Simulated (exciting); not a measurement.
Two BSE runs for the O K edge of Li2O, space group Fm-3m. Run A: exciting, all-electron LAPW+lo, PBE, exchange and screened direct term (singlet BSE), 6×6×6 shifted k points, 12 conduction bands, |G+q| up to 3 bohr⁻¹, full RPA screening with nempty = 31, Lorentzian half width 0.45 eV. Run B differs in one setting: k mesh, kernel cutoff, basis, band set, screening or width.

Energy from the Kohn–Sham onset, core level to the lowest empty state found on the meshes used; one zero for both, scaled to A's maximum:

```csv
E (eV),A,B
-6.0,0.01,0.03
-5.5,0.01,0.04
-5.0,0.02,0.05
-4.5,0.02,0.06
-4.0,0.03,0.07
-3.5,0.03,0.09
-3.0,0.05,0.12
-2.5,0.07,0.16
-2.0,0.12,0.22
-1.5,0.26,0.30
-1.0,0.70,0.39
-0.5,0.90,0.43
0.0,0.52,0.41
0.5,0.37,0.36
1.0,0.28,0.31
1.5,0.22,0.27
2.0,0.18,0.26
2.5,0.16,0.26
3.0,0.17,0.28
3.5,0.25,0.33
4.0,0.59,0.40
4.5,0.79,0.44
5.0,0.61,0.44
5.5,0.52,0.40
6.0,0.43,0.34
6.5,0.29,0.28
7.0,0.19,0.23
7.5,0.13,0.18
8.0,0.08,0.14
8.5,0.06,0.12
9.0,0.05,0.11
9.5,0.05,0.10
10.0,0.06,0.10
10.5,0.07,0.10
11.0,0.09,0.10
11.5,0.10,0.10
12.0,0.10,0.10
12.5,0.09,0.10
13.0,0.08,0.10
13.5,0.07,0.10
14.0,0.07,0.10
14.5,0.09,0.11
15.0,0.13,0.12
15.5,0.18,0.13
16.0,0.18,0.14
16.5,0.14,0.14
17.0,0.12,0.13
17.5,0.12,0.13
18.0,0.14,0.14
18.5,0.16,0.15
19.0,0.21,0.16
19.5,0.28,0.16
```

Q: Which is the likeliest?

The half width (eV) from 0.45 to 1.35. Against run A the r.m.s. difference is 39 %. The highest maximum lies at 4.6 eV (0.45), against -0.7 eV (1.00). Only the width of each line changes; the area stays. A table step wider than the lines misses their tops. Other settings could leave a like mark; this is the change that was made.

Wall times in the study that this comes from, which may hold more runs than are used here (exciting, PBE, LAPW, Li2O, 3 atoms), on shared hosts:

| run | k-mesh | empty bands | hardware | runs | wall time |
| --- | --- | --- | --- | --- | --- |
| SCF | 5×5×5 | – | 2 MPI ranks of Arm Neoverse V1 | 2 | 16 s each |
| core-level BSE | 6×6×6 | 12 | 2 MPI ranks of Arm Neoverse V1 | 1 | 25 min |
| core-level BSE, from stored matrix elements | 6×6×6 | 12 | 2 threads of Arm Neoverse V1 | 1 | 2 min |

Each time is that of one step. Some steps read the files of earlier runs, which need not all be listed here.

[Banner, clock and machine lines of the logs are left out without a mark of their own.]

[Logs are printed without paths, hosts, clocks, repeated set-up lines and the standing remarks that a program may print on its own settings, such as how far it seeks lower states.]

[Hosts, paths, dates, database ids (printed as entryN), source tags and the programs' standing remarks are cut or masked in the printed files.]
